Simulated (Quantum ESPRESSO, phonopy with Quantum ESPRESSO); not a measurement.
## KBr: vibrational entropy S against temperature, fitted and tested on a withheld row

System: KBr, 1 K and 1 Br in the cell, space group Pm-3m. Cell as run: a = 3.833, b = 3.833, c = 3.833 Å, angles 90.0, 90.0, 90.0°, 2 atoms.

Method: DFT LDA, scalar-relativistic, plane waves, JTH PAW pseudopotentials (Quantum ESPRESSO 7.5). Settings shared by all rows: cutoff 40 Ry, 6×6×6 k-mesh, fixed occupations, 2×2×2 q-mesh, acoustic sum rule “crystal”, DOS mesh 12×12×12. These are harmonic frequencies at zero temperature: anharmonic shifts and linewidths and thermal expansion are left out. The q mesh stands for a supercell only 7.7 Å across, so branches between the solved wavevectors are rough. The structure comes from a database and need not be the phase that is stable at ambient conditions.

Harmonic thermodynamic functions per atom, summed over the density of states scaled to three modes an atom; melting is ignored.

The table, with one value held back:

```tsv
temperature (K)	vibrational entropy S (J/mol-atom/K)
0	0.00
50	8.34
100	20.97
200	36.84
300	46.67
400	53.75
500	59.27
600	?
700	67.62
800	70.94
900	73.87
1000	76.50
```

Q: Fit the rows given and predict the vibrational entropy S at temperature = 600 K.

**Law.** At high temperature the harmonic entropy is S = 3R [ln(T/θ₀) + 1] + b/T², with kθ₀ the geometric mean of ħω, so S − 3R ln T is a straight line in 1/T² (3R = 24.943 J/(mol K), T in K). Only rows from 300 K up are used. In symbols, S − 3R ln T = c0 + c1 (10⁴/T²), with vibrational entropy S in J/mol-atom/K.

**Fit.** Least squares on 7 rows: the means are 0.0388556 for 10⁴/T² and -95.7477 for S − 3R ln T; the sums about the means are Sxx = 0.00819644 and Sxy = 0.0167033. So c1 = Sxy/Sxx = 2.0379 and c0 = -95.7477 − c1 × 0.0388556 = -95.8268.

```tsv
temperature (K)	10⁴/T²	S − 3R ln T	computed	fit	computed − fit
300	0.11111	-95.6017	46.67	46.671	-0.001
400	0.0625	-95.6975	53.75	53.748	0.002
500	0.04	-95.7435	59.27	59.268	0.002
700	0.020408	-95.7862	67.62	67.621	-0.001
800	0.015625	-95.7969	70.94	70.942	-0.002
900	0.012346	-95.8049	73.87	73.873	-0.003
1000	0.01	-95.8029	76.50	76.496	0.004
```

The intercept is 3R (1 − ln θ₀), so θ₀ = exp(1 − c0/3R) = 127 K, or 88.1 cm⁻¹.

**Prediction.** At temperature = 600 K, 10⁴/T² = 0.027778, the fit gives S − 3R ln T = -95.7702, so the law predicts 63.791 J/mol-atom/K. The computed value is 63.79 J/mol-atom/K, within one unit of its last digit of the prediction. The row lies between fitted rows, so this is an interpolation.

Measured cost of this study's runs, whether or not they are used above (LDA, KBr, 2 atoms, k-mesh 6×6×6, cutoff 40 Ry), on shared hosts:

| program | run | q-mesh | hardware | wall time |
| --- | --- | --- | --- | --- |
| Quantum ESPRESSO's pw.x | SCF | – | 4 MPI ranks of Intel Xeon 6975P-C (Granite Rapids) | 4.1 s |
| Quantum ESPRESSO's ph.x | phonons by linear response | 2×2×2 | 4 MPI ranks of Intel Xeon 6975P-C (Granite Rapids) | 97 s |
| Quantum ESPRESSO's matdyn.x | phonon density of states | 2×2×2 | 1 thread of Intel Xeon 6975P-C (Granite Rapids) | 1.3 s |

Each time is that of one step. Some steps read the files of earlier runs, which need not all be listed here.

[Host names and launcher messages were left out of these logs when they were recorded.]

[Logs are printed without paths, hosts, clocks, repeated set-up lines and the standing remarks that a program may print on its own settings, such as how far it seeks lower states.]

[Hosts, paths, dates, database ids (printed as entryN), source tags and the programs' standing remarks are cut or masked in the printed files.]
